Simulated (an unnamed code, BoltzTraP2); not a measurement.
**BN: deformation potentials from strained cells**

What does a small strain do to the gap and valleys of BN? The cell was relaxed beforehand at this level; its volume lies 7.3 % under that of the starting entry.

Calculated with the unnamed code; DFT LDA, scalar-relativistic, plane waves, PAW.

### 1. The structure

The structure is orthorhombic, space group Fmm2 (No. 42). The conventional cell has a = 2.490 Å, b = 6.556 Å, c = 4.307 Å, α = 90.00°, β = 90.00°, γ = 90.00°. Nearest to B lie 3 N at 1.44 Å. Nearest to N lie 3 B at 1.44 Å. Farther neighbours and most contacts between anions are not listed.

### 2. Tight relaxation

The runs that follow take small differences, which need a base closer to rest than an ordinary relaxation gives.

File input.yaml:

```yaml
crystal:
  lattice:
    - [0.0, 3.2781428187, 2.1533148447]
    - [1.2451249236, 0.0, 2.1533148447]
    - [1.2451249236, 3.2781428187, 0.0]
  atoms:
    - { symbol: B, position: [0.000125787, 0.000125787, 0.999874213] }
    - { symbol: "N", position: [0.666574213, 0.666574213, 0.333425787] }
kpoints:
  mp_grid: { grid: [12, 12, 12] }
hamiltonian:
  xc: lda
scf:
  occupations: { method: fixed }
output:
  forces: true
  stress: true
  eigenvalues: true
relax:
  adjacent_minimum: "off"
  f_tol: 0.001
  max_steps: 60
  cell: { stress_tol: 0.01 }
```

Run with:

```sh
dft run input.yaml --threads 2 --pin off --max-ram 5120MiB --backend cpu --events-out ev --progress --plain --runs-dir out
```

Numbers of over 12 decimals in the logs are rounded to 6 here.

The program printed:

```text
Engine: dft, aarch64-unknown-linux-gnu
Pseudopotentials: kind: paw
Pseudopotential: B, paw, valence charge 3, recommended cutoff 420 eV (normal), B.paw
Pseudopotential: N, paw, valence charge 5, recommended cutoff 420 eV (normal), N.paw
Functional definition: SPW92
  exchange = slater_x
  correlation = pw_c
Crystal: 2 atoms, lattice volume = 17.578 Å³
Basis set: ecut = 420 eV, 333 PW (Γ)
[...]
--- Relaxed structure (2 steps of the walk, 2 accepted, 1 SCFs on fresh bases) ---
  F+E_penalty+E_count = -526.34339587 eV   max|allowed force component| = 1.756e-5 eV/Å   (the final SCF, on the basis selected at the relaxed cell)
  cell:  # Å, volume = 17.5746 Å³
    - [0, 3.277435, 2.153315]
    - [1.245125, 0, 2.153315]
    - [1.245125, 3.277435, 0]
  atoms:
    - { symbol: B, position: [0.000125693, 0.000125693, 0.999874] }
    - { symbol: N, position: [0.666574, 0.666574, 0.333426] }
[key lines of the parts left out:]
SCF converged after 4 iterations
Free energy (F): -526.343396 eV
Fermi energy:    4.860996 eV
P = ⅓ Tr σ = -0.0020 GPa (-0.020 kbar)
```

Wall time 7.5 s (2 threads of Arm Neoverse V2, shared host); peak memory 0.34 GiB; 15 s of CPU time.

Little changed from the start: no atom moved by 0.005 Å and no cell edge by 0.1 %.

Numbers from this step:

* free energy: -526.3434 eV
* pressure: -0.001999 GPa
* energy per atom: -263.1717 eV
* volume per atom: 8.787 Å³
* VBM k: 0.4167, 0.3333, -0.1667
* CBM k: 0, -0.5, -0.5
* gap on the ground-state mesh: 3.397 eV
* direct gap on the ground-state mesh: 4.444 eV

### 3. Curvature at the band edges

The curvature is taken from levels at small steps around each extremum, in 13 directions and at two step lengths.

File input.yaml:

```yaml
crystal:
  lattice:
    - [0.0, 3.2774351242, 2.1533154933]
    - [1.2451253336, 0.0, 2.1533154933]
    - [1.2451253336, 3.2774351242, 0.0]
  atoms:
    - { symbol: B, position: [0.0001256928, 0.0001256928, 0.9998743072] }
    - { symbol: "N", position: [0.6665743072, 0.6665743072, 0.3334256928] }
kpoints:
  mp_grid: { grid: [12, 12, 12] }
hamiltonian:
  xc: lda
scf:
  occupations: { method: gaussian, width: 0.01 }
  n_extra_bands: 8
output:
  eigenvalues: true
  eigenstates:
    kpoints:
      - [0.0, -0.5, -0.5]
      - [0.0, -0.498414657, -0.498414657]
      - [0.00417296, -0.5, -0.49582704]
      - [0.002741686, -0.497258314, -0.5]
      - [0.002950728, -0.498878993, -0.495928265]
      - [-0.002950728, -0.498878993, -0.501829722]
      - [0.001938665, -0.496940328, -0.498878993]
      - [-0.001938665, -0.500817658, -0.498878993]
      [... 151 more points cut here ...]
checkpoint:
  read: start.run
  write: ck
  compress: false
  write_wavefunctions: false
  write_every: 100000
```

The program printed:

```text
[...]
Crystal: 2 atoms, lattice volume = 17.575 Å³
Basis set: ecut = 420 eV, 333 PW (Γ)
Bands: 12, of which v1, the nominal top of the filled ones, is band 4 counted from 1 (3 counted from 0)
Symmetry: 4 space group operations
[...]
k-points: 280 of 1728 (time reversal used)
[...]
Fermi energy:    6.559677 eV
[...]
--- Band table (eV; the first three rows and the last of 280) ---
  k-point 0: bands = [-13.0083, 0.5569, 3.4162, 3.4197, 9.7253, 16.3576, 16.4728, 17.9285, ... 4 higher]
  k-point 1: bands = [-12.8650, 0.6747, 2.8617, 3.1521, 10.0555, 16.3628, 16.9895, 17.4185, ... 4 higher]
  k-point 2: bands = [-12.4432, 1.0165, 1.4779, 2.5085, 10.9218, 16.0475, 16.2352, 18.6116, ... 4 higher]
  k-point 279: bands = [-9.7516, -4.3506, 0.5674, 4.4961, 10.8595, 14.3424, 16.9281, 18.7824, ... 4 higher]
[key lines of the parts left out:]
SCF converged after 6 iterations
Free energy (F): -526.343396 eV
```

Wall time 3.9 s (2 threads); peak memory 0.33 GiB; 7.5 s of CPU time.

This step gave:

```
gap                             : 3.273 eV
least direct gap at the extrema : 4.988 eV
```

Principal masses from central differences at 0.008 and 0.03 1/Å; none where several bands meet, where no mass tensor could be fitted or where the gap at the point is too small for a parabola; further search points (duplicates, points on the flank of a listed extremum, points without a mass tensor) are left out. Band extrema:

```csv
band,point,k1,k2,k3,valleys in the zone,degeneracy,E - E_VBM (eV),direct gap there (eV),m1 (m_e),m2 (m_e),m3 (m_e),DOS mass of one valley (m_e),conductivity mass (m_e),non-parabolicity (1/eV)
conduction,T,0,-0.5,-0.5,1,1,3.273,5.157,0.211,0.748,2.32,0.716,0.461,-
valence,"(-0.5,-0.64,-0.14)",0.4994,0.3644,-0.1362,2,1,0,4.988,0.653,0.766,1.87,0.978,0.89,-
```

The refined gap is 3.273 eV, 125 meV under the value on the ground-state mesh, which misses an extremum.

### 4. Strained cell: uniform, +0.5 %

Uniform scaling of the cell gives the volume potentials and the stiffness against it.

The cell differs from the one that the last finished run ended in (a 3.922 → 3.941 Å, b 2.487 → 2.500 Å, c 3.506 → 3.524 Å).

File input.yaml:

```yaml
crystal:
  lattice:
    - [0.0, 3.2938222998, 2.1640820708]
    - [1.2513509603, 0.0, 2.1640820708]
    - [1.2513509603, 3.2938222998, 0.0]
  atoms:
    - { symbol: B, position: [0.0001256928, 0.0001256928, 0.9998743072] }
    - { symbol: "N", position: [0.6665743072, 0.6665743072, 0.3334256928] }
kpoints:
  mp_grid: { grid: [8, 8, 8] }
hamiltonian:
  xc: lda
scf:
  occupations: { method: gaussian, width: 0.01 }
  n_extra_bands: 6
output:
  forces: true
  stress: true
  eigenvalues: true
  eigenstates:
    kpoints:
      - [0.0, 0.5, 0.5]
      - [-0.499390606, 0.36444847, -0.134953793]
      - [-0.499390606, -0.364436813, 0.136160924]
  write_potential: true
  volumetric_format: npy
relax:
  adjacent_minimum: "off"
  f_tol: 0.002
  max_steps: 30
```

The program printed:

```text
[...]
-0.000000      -0.000000      -5.484688
  P = ⅓ Tr σ = -3.7064 GPa (-37.064 kbar)
--- Band table (eV; the first three rows and the last of 95) ---
[...]
--- Relaxed structure (1 steps of the walk, 1 accepted, 0 SCFs on fresh bases) ---
  F+E_penalty+E_count = -526.34026862 eV   max|allowed force component| = 5.805e-4 eV/Å
  atoms:
    - { symbol: B, position: [0.0001256928, 0.0001256928, 0.999874] }
    - { symbol: N, position: [0.6665743072, 0.6665743072, 0.333426] }
[key lines of the parts left out:]
SCF converged after 6 iterations
Free energy (F): -526.340269 eV
Fermi energy:    6.466462 eV
```

Elapsed: 1.2 s, on 2 threads; peak memory 0.27 GiB.

Hardly anything moved in the relaxation; the energy changed by under 0.2 meV an atom.

A gap read on the k-mesh alone can miss the band edges.

From the run's Fermi level; bands 1 to 4 are filled. Levels at the listed points:

```csv
k1,k2,k3,band 2 (eV),band 3 (eV),band 4 (eV),band 5 (eV),band 6 (eV),band 7 (eV)
0,0.5,0.5,-10.59,-6.09,-3.478,1.643,8.063,12.77
-0.4994,0.3644,-0.135,-10.12,-8.606,-1.63,3.316,10.34,11.66
-0.4994,-0.3644,0.1362,-10.12,-8.606,-1.63,3.316,10.34,11.66
```

The pressure is -3.71 GPa.

### 5. Strained cell: uniform, -0.5 %

The opposite sign, so that central differences cancel the even orders.

The cell differs from the one that the last finished run ended in (a 3.941 → 3.902 Å, b 2.500 → 2.475 Å, c 3.524 → 3.488 Å).

input.yaml, as its differences from that of step 4:

```diff
@@ -2,5 +2,5 @@
   lattice:
-    - [0.0, 3.2938222998, 2.1640820708]
-    - [1.2513509603, 0.0, 2.1640820708]
-    - [1.2513509603, 3.2938222998, 0.0]
+    - [0.0, 3.2610479486, 2.1425489159]
+    - [1.2388997069, 0.0, 2.1425489159]
+    - [1.2388997069, 3.2610479486, 0.0]
   atoms:
```

The program printed:

```text
[...]
Crystal: 2 atoms, lattice volume = 17.312 Å³
Basis set: ecut = 420 eV, 329 PW (Γ)
Bands: 10, of which v1, the nominal top of the filled ones, is band 4 counted from 1 (3 counted from 0)
Symmetry: 4 space group operations
[...]
k-points: 95 of 512 (time reversal used)
[...]
0.000000       0.000000       5.805046
  P = ⅓ Tr σ = 3.9206 GPa (39.206 kbar)
--- Band table (eV; the first three rows and the last of 95) ---
[...]
--- Relaxed structure (1 steps of the walk, 1 accepted, 0 SCFs on fresh bases) ---
  F+E_penalty+E_count = -526.34017671 eV   max|allowed force component| = 6.797e-4 eV/Å
  atoms:
    - { symbol: B, position: [0.0001256928, 0.0001256928, 0.9998743072] }
    - { symbol: N, position: [0.6665743072, 0.6665743072, 0.3334256928] }
[key lines of the parts left out:]
SCF converged after 6 iterations
Free energy (F): -526.340177 eV
Fermi energy:    6.767282 eV
```

The job ended after 1.2 s (2 threads; peak memory 0.27 GiB; 2.3 s of CPU time).

Hardly anything moved in the relaxation; the energy changed by under 0.2 meV an atom.

From the run's Fermi level; bands 1 to 4 are filled. Levels at the listed points:

```csv
k1,k2,k3,band 2 (eV),band 3 (eV),band 4 (eV),band 5 (eV),band 6 (eV),band 7 (eV)
0,0.5,0.5,-10.72,-6.151,-3.55,1.642,8.369,13.02
-0.4994,0.3644,-0.135,-10.28,-8.671,-1.63,3.401,10.55,11.86
-0.4994,-0.3644,0.1362,-10.28,-8.671,-1.63,3.401,10.55,11.86
```

The pressure is 3.92 GPa.

### 6. Strained cell: along x, +0.5 %

A stretch along x gives the potentials and stresses for that axis.

input.yaml, as its differences from that of step 5:

```diff
@@ -2,5 +2,5 @@
   lattice:
-    - [0.0, 3.2610479486, 2.1425489159]
-    - [1.2388997069, 0.0, 2.1425489159]
-    - [1.2388997069, 3.2610479486, 0.0]
+    - [0.0, 3.2774351242, 2.1533154933]
+    - [1.2513509603, 0.0, 2.1533154933]
+    - [1.2513509603, 3.2774351242, 0.0]
   atoms:
```

The program printed:

```text
[...]
Crystal: 2 atoms, lattice volume = 17.662 Å³
Basis set: ecut = 420 eV, 337 PW (Γ)
Bands: 10, of which v1, the nominal top of the filled ones, is band 4 counted from 1 (3 counted from 0)
Symmetry: 4 space group operations
[...]
k-points: 95 of 512 (time reversal used)
[...]
-0.000000      -0.000000      -1.080429
  P = ⅓ Tr σ = -1.8693 GPa (-18.693 kbar)
--- Band table (eV; the first three rows and the last of 95) ---
[...]
--- Relaxed structure (4 steps of the walk, 4 accepted, 0 SCFs on fresh bases) ---
  F+E_penalty+E_count = -526.34205314 eV   max|allowed force component| = 1.244e-4 eV/Å
  atoms:
    - { symbol: B, position: [0.00030496, 0.00030496, 0.999695] }
    - { symbol: N, position: [0.666395, 0.666395, 0.333605] }
[key lines of the parts left out:]
SCF converged after 2 iterations
Free energy (F): -526.342053 eV
Fermi energy:    6.582146 eV
```

The job ended after 3.4 s (2 threads; peak memory 0.28 GiB; 6.6 s of CPU time).

Hardly anything moved in the relaxation; the energy changed by under 0.2 meV an atom.

From the run's Fermi level; bands 1 to 4 are filled. Levels at the listed points:

```csv
k1,k2,k3,band 2 (eV),band 3 (eV),band 4 (eV),band 5 (eV),band 6 (eV),band 7 (eV)
0,0.5,0.5,-10.62,-6.179,-3.492,1.646,8.014,12.81
-0.4994,0.3644,-0.135,-10.17,-8.656,-1.637,3.322,10.4,11.7
-0.4994,-0.3644,0.1362,-10.17,-8.656,-1.637,3.322,10.4,11.7
```

### 7. Strained cell: along x, -0.5 %

The same strain reversed: the difference of the two runs gives the linear term.

input.yaml, as its differences from that of step 6:

```diff
@@ -3,4 +3,4 @@
     - [0.0, 3.2774351242, 2.1533154933]
-    - [1.2513509603, 0.0, 2.1533154933]
-    - [1.2513509603, 3.2774351242, 0.0]
+    - [1.2388997069, 0.0, 2.1533154933]
+    - [1.2388997069, 3.2774351242, 0.0]
   atoms:
```

The program printed:

```text
[...]
Crystal: 2 atoms, lattice volume = 17.487 Å³
Basis set: ecut = 420 eV, 333 PW (Γ)
Bands: 10, of which v1, the nominal top of the filled ones, is band 4 counted from 1 (3 counted from 0)
Symmetry: 4 space group operations
[...]
k-points: 95 of 512 (time reversal used)
[...]
0.000000       0.000000       1.100877
  P = ⅓ Tr σ = 1.9049 GPa (19.049 kbar)
--- Band table (eV; the first three rows and the last of 95) ---
[...]
--- Relaxed structure (4 steps of the walk, 4 accepted, 0 SCFs on fresh bases) ---
  F+E_penalty+E_count = -526.34202453 eV   max|allowed force component| = 2.302e-4 eV/Å
  atoms:
    - { symbol: B, position: [-6.2005560388265e-5, -6.2005560388265e-5, 1.000062] }
    - { symbol: N, position: [0.666762, 0.666762, 0.333238] }
[key lines of the parts left out:]
SCF converged after 2 iterations
Free energy (F): -526.342025 eV
Fermi energy:    6.648884 eV
```

Wall time 3.7 s (2 threads); peak memory 0.28 GiB.

No atom moved by 0.005 Å in the relaxation.

From the run's Fermi level; bands 1 to 4 are filled. Levels at the listed points:

```csv
k1,k2,k3,band 2 (eV),band 3 (eV),band 4 (eV),band 5 (eV),band 6 (eV),band 7 (eV)
0,0.5,0.5,-10.69,-6.06,-3.535,1.639,8.42,12.97
-0.4994,0.3644,-0.135,-10.23,-8.62,-1.622,3.395,10.48,11.82
-0.4994,-0.3644,0.1362,-10.23,-8.62,-1.622,3.395,10.48,11.82
```

### 8. Strained cell: along y, +0.5 %

A stretch along y gives the potentials and stresses for that axis.

The cell differs from the one that the last finished run ended in (a 3.922 → 3.935 Å, c 3.504 → 3.521 Å; other edges change by under 0.2 %).

input.yaml, as its differences from that of step 7:

```diff
@@ -2,5 +2,5 @@
   lattice:
-    - [0.0, 3.2774351242, 2.1533154933]
-    - [1.2388997069, 0.0, 2.1533154933]
-    - [1.2388997069, 3.2774351242, 0.0]
+    - [0.0, 3.2938222998, 2.1533154933]
+    - [1.2451253336, 0.0, 2.1533154933]
+    - [1.2451253336, 3.2938222998, 0.0]
   atoms:
```

The program printed:

```text
[...]
Crystal: 2 atoms, lattice volume = 17.662 Å³
Basis set: ecut = 420 eV, 333 PW (Γ)
Bands: 10, of which v1, the nominal top of the filled ones, is band 4 counted from 1 (3 counted from 0)
Symmetry: 4 space group operations
[...]
k-points: 95 of 512 (time reversal used)
[...]
0.000000       0.000000       0.013502
  P = ⅓ Tr σ = -0.0518 GPa (-0.518 kbar)
--- Band table (eV; the first three rows and the last of 95) ---
[...]
--- Relaxed structure (1 steps of the walk, 1 accepted, 0 SCFs on fresh bases) ---
  F+E_penalty+E_count = -526.34321051 eV   max|allowed force component| = 8.378e-4 eV/Å
  atoms:
    - { symbol: B, position: [0.000125693, 0.000125693, 0.9998743072] }
    - { symbol: N, position: [0.666574, 0.666574, 0.333426] }
[key lines of the parts left out:]
SCF converged after 6 iterations
Free energy (F): -526.343211 eV
Fermi energy:    6.566512 eV
```

The job ended after 1.2 s (2 threads; peak memory 0.27 GiB; 2.3 s of CPU time).

From the run's Fermi level; bands 1 to 4 are filled. Levels at the listed points:

```csv
k1,k2,k3,band 2 (eV),band 3 (eV),band 4 (eV),band 5 (eV),band 6 (eV),band 7 (eV)
0,0.5,0.5,-10.66,-6.125,-3.5,1.659,8.215,12.84
-0.4994,0.3644,-0.135,-10.2,-8.645,-1.644,3.342,10.43,11.74
-0.4994,-0.3644,0.1362,-10.2,-8.645,-1.644,3.342,10.43,11.74
```

### 9. Strained cell: along y, -0.5 %

The opposite sign, so that central differences cancel the even orders.

The cell differs from the one that the last finished run ended in (a 3.935 → 3.908 Å, c 3.521 → 3.491 Å, β 38.5 → 38.8°, γ 61.7 → 61.5°).

input.yaml, as its differences from that of step 8:

```diff
@@ -2,5 +2,5 @@
   lattice:
-    - [0.0, 3.2938222998, 2.1533154933]
+    - [0.0, 3.2610479486, 2.1533154933]
     - [1.2451253336, 0.0, 2.1533154933]
-    - [1.2451253336, 3.2938222998, 0.0]
+    - [1.2451253336, 3.2610479486, 0.0]
   atoms:
```

The program printed:

```text
[...]
Crystal: 2 atoms, lattice volume = 17.487 Å³
Basis set: ecut = 420 eV, 333 PW (Γ)
Bands: 10, of which v1, the nominal top of the filled ones, is band 4 counted from 1 (3 counted from 0)
Symmetry: 4 space group operations
[...]
k-points: 95 of 512 (time reversal used)
[...]
-0.000000      -0.000000      -0.035658
  P = ⅓ Tr σ = 0.0367 GPa (0.367 kbar)
--- Band table (eV; the first three rows and the last of 95) ---
[...]
--- Relaxed structure (1 steps of the walk, 1 accepted, 0 SCFs on fresh bases) ---
  F+E_penalty+E_count = -526.34326184 eV   max|allowed force component| = 8.721e-4 eV/Å
  atoms:
    - { symbol: B, position: [0.000125693, 0.000125693, 0.9998743072] }
    - { symbol: N, position: [0.6665743072, 0.6665743072, 0.333426] }
[key lines of the parts left out:]
SCF converged after 6 iterations
Free energy (F): -526.343262 eV
Fermi energy:    6.665265 eV
```

The job ended after 1.2 s (2 threads; peak memory 0.27 GiB).

From the run's Fermi level; bands 1 to 4 are filled. Levels at the listed points:

```csv
k1,k2,k3,band 2 (eV),band 3 (eV),band 4 (eV),band 5 (eV),band 6 (eV),band 7 (eV)
0,0.5,0.5,-10.64,-6.117,-3.528,1.627,8.215,12.94
-0.4994,0.3644,-0.135,-10.2,-8.633,-1.616,3.375,10.46,11.78
-0.4994,-0.3644,0.1362,-10.2,-8.633,-1.616,3.375,10.46,11.78
```

(Continued in part 2 of 2.)

[Launcher and loader lines and one remark on files are left out of these logs.]

[Logs are printed without paths, hosts, clocks, repeated set-up lines and the standing remarks that a program may print on its own settings, such as how far it seeks lower states.]

[Hosts, paths, dates, database ids (printed as entryN), source tags and the programs' standing remarks are cut or masked in the printed files.]
